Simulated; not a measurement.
# Charge state 0 of Bi_Al in AlN (P6_3mc)

Wanted: the geometry of Bi_Al at charge 0 in AlN (P6_3mc), and the states that it brings. We take a cell of 72 host atoms with 1 Al taken out and 1 Bi put in.

Method: plane-wave PAW DFT, r2SCAN and HSE06; relaxation and single points of a defect supercell.

**1. Set-up**

The cell holds 72 atoms: 35 Al, 36 N and 1 Bi. Its edges and angles: a = 9.320 Å, b = 9.320 Å, c = 9.956 Å, α = 90.0°, β = 90.0°, γ = 120.0°. It derives from AlN (space group P6_3mc). Nearest the centre at fractional (0.444, 0.556, 0.500): Bi34 at 0.00 Å, N11 at 1.89 Å, N43 at 1.89 Å, N35 at 1.89 Å, N40 at 1.90 Å, Al9 at 3.07 Å, Al13 at 3.07 Å, Al41 at 3.07 Å.

As a file:

```xyz
72
Lattice="9.3196 0.0000 0.0000 -4.6598 8.0710 0.0000 0.0000 0.0000 9.9565" Properties=species:S:1:pos:R:3 pbc="T T T"
Al    1.5533    0.8968    2.4852
Al    0.0000    1.7936    4.9743
N     1.5533    0.8968    4.3848
N     0.0000    1.7936    1.8957
Al    1.5533    0.8968    7.4634
Al    0.0000    1.7936    9.9525
N     1.5533    0.8968    9.3631
N     0.0000    1.7936    6.8739
Al    0.0000    3.5871    2.4852
Al   -1.5533    4.4839    4.9743
N     0.0000    3.5871    4.3848
N    -1.5533    4.4839    1.8957
Al    0.0000    3.5871    7.4634
Al   -1.5533    4.4839    9.9525
N     0.0000    3.5871    9.3631
N    -1.5533    4.4839    6.8739
Al   -1.5533    6.2774    2.4852
Al   -3.1065    7.1742    4.9743
N    -1.5533    6.2774    4.3848
N    -3.1065    7.1742    1.8957
Al   -1.5533    6.2774    7.4634
Al   -3.1065    7.1742    9.9525
N    -1.5533    6.2774    9.3631
N    -3.1065    7.1742    6.8739
Al    4.6598    0.8968    2.4852
Al    3.1065    1.7936    4.9743
N     4.6598    0.8968    4.3848
N     3.1065    1.7936    1.8957
Al    4.6598    0.8968    7.4634
Al    3.1065    1.7936    9.9525
N     4.6598    0.8968    9.3631
N     3.1065    1.7936    6.8739
Al    3.1065    3.5871    2.4852
Bi    1.5533    4.4839    4.9743
N     3.1065    3.5871    4.3848
N     1.5533    4.4839    1.8957
Al    3.1065    3.5871    7.4634
Al    1.5533    4.4839    9.9525
N     3.1065    3.5871    9.3631
N     1.5533    4.4839    6.8739
Al    1.5533    6.2774    2.4852
Al    0.0000    7.1742    4.9743
N     1.5533    6.2774    4.3848
N     0.0000    7.1742    1.8957
Al    1.5533    6.2774    7.4634
Al    0.0000    7.1742    9.9525
N     1.5533    6.2774    9.3631
N     0.0000    7.1742    6.8739
Al    7.7663    0.8968    2.4852
Al    6.2130    1.7936    4.9743
N     7.7663    0.8968    4.3848
N     6.2130    1.7936    1.8957
Al    7.7663    0.8968    7.4634
Al    6.2130    1.7936    9.9525
N     7.7663    0.8968    9.3631
N     6.2130    1.7936    6.8739
Al    6.2130    3.5871    2.4852
Al    4.6598    4.4839    4.9743
N     6.2130    3.5871    4.3848
N     4.6598    4.4839    1.8957
Al    6.2130    3.5871    7.4634
Al    4.6598    4.4839    9.9525
N     6.2130    3.5871    9.3631
N     4.6598    4.4839    6.8739
Al    4.6598    6.2774    2.4852
Al    3.1065    7.1742    4.9743
N     4.6598    6.2774    4.3848
N     3.1065    7.1742    1.8957
Al    4.6598    6.2774    7.4634
Al    3.1065    7.1742    9.9525
N     4.6598    6.2774    9.3631
N     3.1065    7.1742    6.8739
```

The host's dielectric constants go in as inputs: (4.49, 4.49, 4.72) for the electrons alone, (8.15, 8.15, 9.65) with the ions, computed on the host (DFPT, PBEsol, on the r2SCAN cell), and a cell off the functional's own equilibrium shifts the ionic part.

The cell's shortest repeat is 9.3 Å.

**2. Geometry, r2SCAN**

Random displacements of about 0.05 Å break the site symmetry at the start, so that the relaxation can reach a distorted minimum if there is one. Forces are taken at one point at (¼, ¼, ¼).

Input file q0.relax/input.yaml:

```yaml
crystal:
  lattice:
    - [3.10652185, 3.0e-08, 0.0]
    - [-1.55326095, 2.69032682, 0.0]
    - [0.0, 0.0, 4.97823886]
  atoms:
    - { symbol: Al, position: [0.666667, 0.333333, 0.499203] }
    - { symbol: Al, position: [0.333333, 0.666667, 0.999203] }
    - { symbol: "N", position: [0.666667, 0.333333, 0.880797] }
    - { symbol: "N", position: [0.333333, 0.666667, 0.380797] }
  supercell: [3, 3, 2]
  defects: [{ substitution: { at: 33, symbol: Bi } }]
basis:
  ecutwfc: 500
  xc_grid: 2
hamiltonian:
  xc: r2scan
  pseudopotentials: { kind: paw, paw: { folder: soft_1 } }
kpoints:
  mp_grid: { grid: [1, 1, 1], shift: [0.25, 0.25, 0.25] }
scf:
  occupations: { method: fixed }
  max_iter: 60
output:
  forces: true
  charged_corrections:
    epsilon: [4.49, 4.49, 4.72]
    static_epsilon: [8.15, 8.15, 9.65]
    defect_position: [0.444444, 0.555556, 0.499602]
relax:
  f_tol: 0.02
  max_steps: 60
  random_displacement: { amplitude: 0.05, seed: 1999 }
checkpoint:
  write: "../q0.relax.run"
  compress: false
  write_wavefunctions: true
  write_every: 100000
```

Launch:

```
$ dft run input.yaml --threads 8 --pin off --max-ram 18841MiB --backend cpu --events-out ev --progress --plain --runs-dir out
```

Numbers of over 12 decimals in the logs are rounded to 6 here.

The program printed:

```text
[... repeated set-up lines and file paths are left out, and long positions are rounded to six places ...]
Engine: dft, aarch64-unknown-linux-gnu
Pseudopotentials: kind: paw
Pseudopotential: Al, paw, valence charge 3, recommended cutoff 500 eV (meta_gga), soft_1/Al.paw
Pseudopotential: N, paw, valence charge 5, recommended cutoff 500 eV (meta_gga), soft_1/N.paw
Pseudopotential: Bi, paw, valence charge 15, recommended cutoff 500 eV (meta_gga), soft_1/Bi.paw
Functional definition: r2SCAN
  parameter k0 = 0.174
  parameter k1 = 0.065
  parameter a1 = 4.9479
  exchange = r2scan_x(k0 = k0, k1 = k1, a1 = a1)
  correlation = r2scan_c
Crystal: 72 atoms, lattice volume = 748.907 Å³
Basis set: ecut = 500 eV, 18913 PW (Γ), exchange–correlation on 144×144×150 points (8 copies of the dense FFT grid, shifted against one another)
Bands: 222, of which v1, the nominal top of the filled ones, is band 150 counted from 1 (149 counted from 0)
Symmetry: 1 space group operations
k-points: 1
Non-local potential: Al, projectors of the file, l = 0: 2, l = 1: 2, l = 2: 1
Non-local potential: N, projectors of the file, l = 0: 2, l = 1: 2, l = 2: 1
Non-local potential: Bi, projectors of the file, l = 0: 2, l = 1: 2, l = 2: 2, l = 3: 1
PAW form: soft (Blöchl's): semilocal exchange-correlation on the pseudo side does not see the compensation charge
PAW frozen core: Al, regenerated for the run's functional (the file was generated under x = pbe(κ = 0.804, μ = 0.219515), c = pbe(β = 0.066725))
PAW frozen core: N, regenerated for the run's functional (the file was generated under x = pbe(κ = 0.804, μ = 0.219515), c = pbe(β = 0.066725))
PAW frozen core: Bi, regenerated for the run's functional (the file was generated under x = pbe(κ = 0.804, μ = 0.219515), c = pbe(β = 0.066725))
PAW one-centre angular grid: Al, 302 points (default); XC on 160 Gauss nodes
PAW one-centre angular grid: N, 302 points (default); XC on 160 Gauss nodes
PAW one-centre angular grid: Bi, 590 points (default); XC on 160 Gauss nodes
Initial density: superposition of atomic densities (chi_scale 0.1, normalization cell, long waves kept (reshape's long-wave potential 0.17 eV rms))
Initial wavefunctions: pseudopotential atomic-orbital guess
Functional: x = r2scan, c = r2scan; τ floored in thin density (d = 2e-4 eV/Å³)
SCF iter   1: F=—  HF=-45319.697146 eV  |F-HF|=—  |Δ(HF+E_count)|=         —  Δρ=1.36e-1  dr2=1.69e2  dr2_τ=2.01e1  ethr=3.10e-3  ⟨swp⟩=5.0  Hψ=754  notcnv=0  defer=68
preconditioner: auto → Resta (q_TF=auto, 2.342 Å⁻¹)  ε∞=3.3  [insulator: Δε(μ)=1.696 eV  Ē_g=15.277 eV  n_scr=162 (ndim 8)  ℏωp=23.1 eV  f_vac=0.000  ε∞_Penn≈3.3]
SCF iter   2: F=—  HF=-45277.929323 eV  |F-HF|=—  |Δ(HF+E_count)|=    4.18e1  Δρ=4.66e-2  dr2=1.11e1  dr2_τ=3.80e0  ethr=3.10e-3  ⟨swp⟩=4.0  Hψ=499  notcnv=0  defer=67
SCF iter   3: F=—  HF=-45281.745296 eV  |F-HF|=—  |Δ(HF+E_count)|=    3.82e0  Δρ=2.40e-2  dr2=2.79e0  dr2_τ=1.50e-1  ethr=3.10e-3  ⟨swp⟩=3.0  Hψ=268  notcnv=0  defer=68
SCF iter   4: F=—  HF=-45282.059165 eV  |F-HF|=—  |Δ(HF+E_count)|=   3.14e-1  Δρ=2.69e-3  dr2=4.74e-2  dr2_τ=5.62e-3  ethr=9.31e-4  ⟨swp⟩=3.0  Hψ=310  notcnv=0  defer=69
SCF iter   5: F=—  HF=-45282.054961 eV  |F-HF|=—  |Δ(HF+E_count)|=   4.20e-3  Δρ=1.11e-3  dr2=1.04e-2  dr2_τ=1.42e-3  ethr=1.58e-5  ⟨swp⟩=3.0  Hψ=379  notcnv=0  defer=70
SCF iter   6: F=—  HF=-45282.053496 eV  |F-HF|=—  |Δ(HF+E_count)|=   1.46e-3  Δρ=2.52e-4  dr2=5.65e-4  dr2_τ=3.03e-5  ethr=3.45e-6  ⟨swp⟩=3.0  Hψ=305  notcnv=0  defer=70
SCF iter   7: F=—  HF=-45282.053020 eV  |F-HF|=—  |Δ(HF+E_count)|=   4.76e-4  Δρ=7.97e-5  dr2=4.76e-5  dr2_τ=6.68e-6  ethr=1.88e-7  ⟨swp⟩=2.0  Hψ=300  notcnv=0  defer=70
SCF iter   8: F=-45282.053013 eV  HF=-45282.053015 eV  |F-HF|=1.95e-6  |Δ(HF+E_count)|=   5.69e-6  Δρ=2.80e-5  dr2=5.68e-6  dr2_τ=5.25e-7  ethr=3.33e-9  ⟨swp⟩=5.0  Hψ=675  notcnv=0
SCF 1 converged in 8 iterations: F = -45282.053013 eV  dr2 = 5.68e-6
  greatest PAW one-centre occupation: 0.989 electrons in one spin orbital (limit 2), on the Bi atom at site 33 (counted from 0), in its partial waves of l = 2
relax step   1: F+E_penalty+E_count = -45282.05301258 eV  Δ(F+E_penalty+E_count) = +0.000e0 eV  max|allowed force component| = 1.106e1 eV/Å  Δτ_max = 0.0000 Å  (8 SCF iters, dr2 threshold 1.00e-5 eV, accepted)
[... the SCF cycles and remarks between the steps are left out from here to the last step ...]
relax step   2: F+E_penalty+E_count = -45288.73174476 eV  Δ(F+E_penalty+E_count) = -6.679e0 eV  max|allowed force component| = 4.886e0 eV/Å  Δτ_max = 0.1948 Å  (6 SCF iters, dr2 threshold 1.00e-4 eV, accepted)
relax step   3: F+E_penalty+E_count = -45291.21741844 eV  Δ(F+E_penalty+E_count) = -2.486e0 eV  max|allowed force component| = 7.827e-1 eV/Å  Δτ_max = 0.1996 Å  (6 SCF iters, dr2 threshold 1.00e-4 eV, accepted)
relax step   4: F+E_penalty+E_count = -45291.40446573 eV  Δ(F+E_penalty+E_count) = -1.870e-1 eV  max|allowed force component| = 4.583e-1 eV/Å  Δτ_max = 0.2000 Å  (6 SCF iters, dr2 threshold 3.83e-5 eV, accepted)
relax step   5: F+E_penalty+E_count = -45291.43373515 eV  Δ(F+E_penalty+E_count) = -2.927e-2 eV  max|allowed force component| = 5.144e-1 eV/Å  Δτ_max = 0.1283 Å  (6 SCF iters, dr2 threshold 1.31e-5 eV, accepted)
relax step   6: F+E_penalty+E_count = -45291.45865351 eV  Δ(F+E_penalty+E_count) = -2.492e-2 eV  max|allowed force component| = 1.507e-1 eV/Å  Δτ_max = 0.0332 Å  (5 SCF iters, dr2 threshold 9.07e-5 eV, accepted)
relax step   7: F+E_penalty+E_count = -45291.46110423 eV  Δ(F+E_penalty+E_count) = -2.451e-3 eV  max|allowed force component| = 4.829e-2 eV/Å  Δτ_max = 0.0199 Å  (6 SCF iters, dr2 threshold 1.95e-6 eV, accepted)
relax step   8: F+E_penalty+E_count = -45291.46104250 eV  Δ(F+E_penalty+E_count) = +6.172e-5 eV  max|allowed force component| = 4.639e-2 eV/Å  Δτ_max = 0.0144 Å  (6 SCF iters, rejected (line search))
relax step   9: F+E_penalty+E_count = -45291.46110427 eV  Δ(F+E_penalty+E_count) = -4.222e-8 eV  max|allowed force component| = 4.831e-2 eV/Å  Δτ_max = 0.0000 Å  (6 SCF iters, accepted)
relax step  10: F+E_penalty+E_count = -45291.46104705 eV  Δ(F+E_penalty+E_count) = +5.722e-5 eV  max|allowed force component| = 4.631e-2 eV/Å  Δτ_max = 0.0144 Å  (6 SCF iters, rejected (line search))
SCF iter   1: F=—  HF=-45291.462210 eV  |F-HF|=—  |Δ(HF+E_count)|=         —  Δρ=3.25e-4  dr2=9.56e-4  dr2_τ=3.44e-3  ethr=3.15e-6  ⟨swp⟩=5.0  Hψ=430  notcnv=0  defer=70
SCF iter   2: F=—  HF=-45291.462264 eV  |F-HF|=—  |Δ(HF+E_count)|=   5.38e-5  Δρ=1.77e-4  dr2=2.42e-4  dr2_τ=6.00e-6  ethr=3.19e-7  ⟨swp⟩=2.0  Hψ=382  notcnv=0  defer=69
SCF iter   3: F=—  HF=-45291.462209 eV  |F-HF|=—  |Δ(HF+E_count)|=   5.41e-5  Δρ=8.02e-5  dr2=5.61e-5  dr2_τ=7.46e-6  ethr=8.07e-8  ⟨swp⟩=2.0  Hψ=281  notcnv=0  defer=64
SCF iter   4: F=—  HF=-45291.461671 eV  |F-HF|=—  |Δ(HF+E_count)|=   5.39e-4  Δρ=2.23e-5  dr2=2.15e-6  dr2_τ=2.71e-7  ethr=1.87e-8  ⟨swp⟩=2.0  Hψ=308  notcnv=0  defer=64
SCF iter   5: F=—  HF=-45291.461671 eV  |F-HF|=—  |Δ(HF+E_count)|=   7.12e-7  Δρ=8.74e-6  dr2=3.71e-7  dr2_τ=2.89e-8  ethr=7.16e-10  ⟨swp⟩=2.0  Hψ=308  notcnv=0  defer=64
SCF iter   6: F=-45291.461672 eV  HF=-45291.461672 eV  |F-HF|=4.24e-9  |Δ(HF+E_count)|=   1.97e-7  Δρ=1.32e-6  dr2=1.23e-8  dr2_τ=1.04e-9  ethr=3.33e-11  ⟨swp⟩=4.0  Hψ=635  notcnv=0
SCF 11 converged in 6 iterations: F = -45291.461672 eV  dr2 = 1.23e-8
relax step  11: F+E_penalty+E_count = -45291.46167167 eV  Δ(F+E_penalty+E_count) = -5.674e-4 eV  max|allowed force component| = 3.245e-3 eV/Å  Δτ_max = 0.0070 Å  (6 SCF iters, accepted)
NSCF: frozen V_eff on 1 k-points
the band table was solved once a step of the walk had ended and its energy, with any forces and stress, was formed, with the checks that follow a solve (1218 applications of the Hamiltonian). They found nothing against the state; [...]
iter 1 solved again at ethr=4.13e-12 eV; its pass at ethr=3.10e-3 eV (dr2=1.24e-8 eV) is discarded
SCF iter   1: F=—  HF=-45291.461672 eV  |F-HF|=—  |Δ(HF+E_count)|=         —  Δρ=1.32e-6  dr2=1.23e-8  dr2_τ=1.04e-9  ethr=4.13e-12  ⟨swp⟩=1.0  Hψ=619  notcnv=0
SCF iter   2: F=-45291.461672 eV  HF=-45291.461672 eV  |F-HF|=1.23e-9  |Δ(HF+E_count)|=  3.64e-11  Δρ=5.69e-7  dr2=1.68e-9  dr2_τ=2.53e-10  ethr=4.10e-12  ⟨swp⟩=3.0  Hψ=526  notcnv=0
SCF 12 converged in 2 iterations: F = -45291.461672 eV  dr2 = 1.68e-9
NSCF: frozen V_eff on 1 k-points
the band table was solved once a step of the walk had ended and its energy, with any forces and stress, was formed, with the checks that follow a solve (793 applications of the Hamiltonian). They found nothing against the state; [...]
SCF converged after 2 iterations
Free energy (F): -45291.461672 eV
Harris-Foulkes:  -45291.461672 eV  (|F-HF|=1.23e-9)
Internal energy: -45291.461672 eV  (E = F + TS)
E sigma→0 (E₀):  -45291.461672 eV
Fermi energy:    9.229751 eV
--- Per-component energies (eV) ---
  E_band       = 374.772127
  E_kinetic    = 5930.811953
  E_local      = -9072.420459  (includes V_loc(G=0)·N_el)
  E_nonlocal   = 1975.747810
  E_hartree    = 3428.655474
  E_xc         = -3581.019450
  E_vxc        = -4365.634195  (∫ρ·V_xc dr)
  E_paw        = -31993.148569  (= ΣΔE_a)
  E_vpaw       = -1185.624679  (= ΣTr[D̂ρ^β])
  E_aug_tail   = 0.000450  (compensation charges beyond the density's cutoff)
  E_vtau       = 234.580307  (kinetic-family band-sum trace: ∫τ·v_τ [+ j·A + Jᵃ·Aᵃ] dr)
  E_ewald      = -11977.796127
  E_core_change = -2.292755  (= ΣΔE_core)
  E_smearing   = -0.000000  (= −TS)
  E_closure    = -0.000000  (closes the sum)
  Σ components = -45291.461672   (vs F -45291.461672, Δ=0.00e0)
--- Forces (eV/Å), atoms counted from 1 ---
  atom   1  Al     0.00115828     0.00000117    -0.00006079
  atom   2  Al     0.00012747     0.00043025     0.00079573
  [... 6 atoms left out ...]
  atom   9  Al     0.00185255     0.00115129     0.00054347
  [... 1 atom left out ...]
  atom  11  N      0.00138570     0.00296672     0.00105291
  [... 1 atom left out ...]
  atom  13  Al    -0.00218299    -0.00045121     0.00184780
  [... 19 atoms left out ...]
  atom  33  Al     0.00013698     0.00030000     0.00062584
  atom  34  Bi    -0.00210809     0.00149824     0.00004511
  atom  35  N      0.00069489    -0.00058543    -0.00349579
  [... 4 atoms left out ...]
  atom  40  N     -0.00175027     0.00111566    -0.00009470
  atom  41  Al    -0.00011817    -0.00268037     0.00066501
  [... 1 atom left out ...]
  atom  43  N     -0.00182836    -0.00207028     0.00129760
  [... 1 atom left out ...]
  atom  45  Al    -0.00041848     0.00208366     0.00213557
  [... 27 atoms left out ...]
  max |Σ_I F_I| component: 1.73e-2 eV/Å
--- Band table (eV) ---
  k-point 0: bands = ["-14.7315", "-14.7268", "-14.6435", "-14.6107", [... 214 left out ...] "18.2650", "18.3857", "18.4685", "18.6119"]
--- Relaxed structure (11 steps of the walk, 9 accepted, 0 SCFs on fresh bases) ---
  F+E_penalty+E_count = -45291.46167167 eV   max|allowed force component| = 3.245e-3 eV/Å
  atoms:
    - { symbol: Al, position: [0.221468, 0.109843, 0.249102] }
    - { symbol: Al, position: [0.106155, 0.218362, 0.497832] }
    [... 6 atoms left out ...]
    - { symbol: Al, position: [0.218577, 0.442343, 0.236309] }
    [... 1 atom left out ...]
    - { symbol: N, position: [0.192530, 0.429476, 0.423551] }
    [... 1 atom left out ...]
    - { symbol: Al, position: [0.214996, 0.440584, 0.763488] }
    [... 19 atoms left out ...]
    - { symbol: Al, position: [0.556763, 0.442430, 0.236435] }
    - { symbol: Bi, position: [0.443612, 0.555425, 0.509490] }
    - { symbol: N, position: [0.568946, 0.430312, 0.423836] }
    [... 4 atoms left out ...]
    - { symbol: N, position: [0.444117, 0.555085, 0.755532] }
    - { symbol: Al, position: [0.556858, 0.780604, 0.236326] }
    [... 1 atom left out ...]
    - { symbol: N, position: [0.569678, 0.806508, 0.423595] }
    [... 1 atom left out ...]
    - { symbol: Al, position: [0.558611, 0.784218, 0.763482] }
    [... 27 atoms left out ...]
```

Run time: 64 s. Hardware: 8 threads of Arm Neoverse V2, shared host; peak memory 1.7 GiB; 7.7 min of CPU time.

Relaxation path:

```csv
step,energy less that of the first step (eV),largest force component (eV/Å)
1,0.0000,11.0589
2,-6.6787,4.8861
3,-9.1644,0.7827
4,-9.3515,0.4583
5,-9.3807,0.5144
6,-9.4056,0.1507
7,-9.4081,0.0483
8,-9.4080,0.0464
9,-9.4081,0.0483
10,-9.4080,0.0463
11,-9.4087,0.0032
```

Relaxation steps 8, 10 were tried and not accepted.

The atoms that moved most (Å, from the sites as typed, ahead of the random displacement, the mean shift of all atoms taken out):

```
atom      dx      dy      dz  length
 N40   0.001  -0.001   0.651   0.651
 N11  -0.205  -0.118  -0.165   0.288
 N43   0.000   0.235  -0.165   0.287
 N35   0.192  -0.111  -0.162   0.275
Al38   0.000   0.000  -0.162   0.162
Al13  -0.048  -0.028   0.141   0.151
Al45   0.000   0.055   0.141   0.151
Al37   0.046  -0.027   0.140   0.150
```

The largest force component ends at 0.0032 eV/Å, within the tolerance of 0.02 eV/Å. The energy fell by 9.41 eV, counted from the randomly displaced start.

Neighbours of Bi34 at the end:

```csv
atom,distance (Å)
N35,2.194
N43,2.200
N11,2.200
N40,2.450
Al13,3.131
Al45,3.131
Al37,3.134
Al10,3.142
Al42,3.143
Al2,3.145
Al66,3.147
Al26,3.148
Al58,3.149
```

(Continued in part 2 of 2.)

[Logs are printed without paths, hosts, clocks, repeated set-up lines and the standing remarks that a program may print on its own settings, such as how far it seeks lower states.]

[Hosts, paths, dates, database ids (printed as entryN), source tags and the programs' standing remarks are cut or masked in the printed files.]

[A defect's name tells the site on which it was built; relaxed atoms can leave that site.]

[For some hosts the program warned that the k-mesh of the response run may be too coarse for force constants and the static dielectric constant; such warnings are not shown here.]
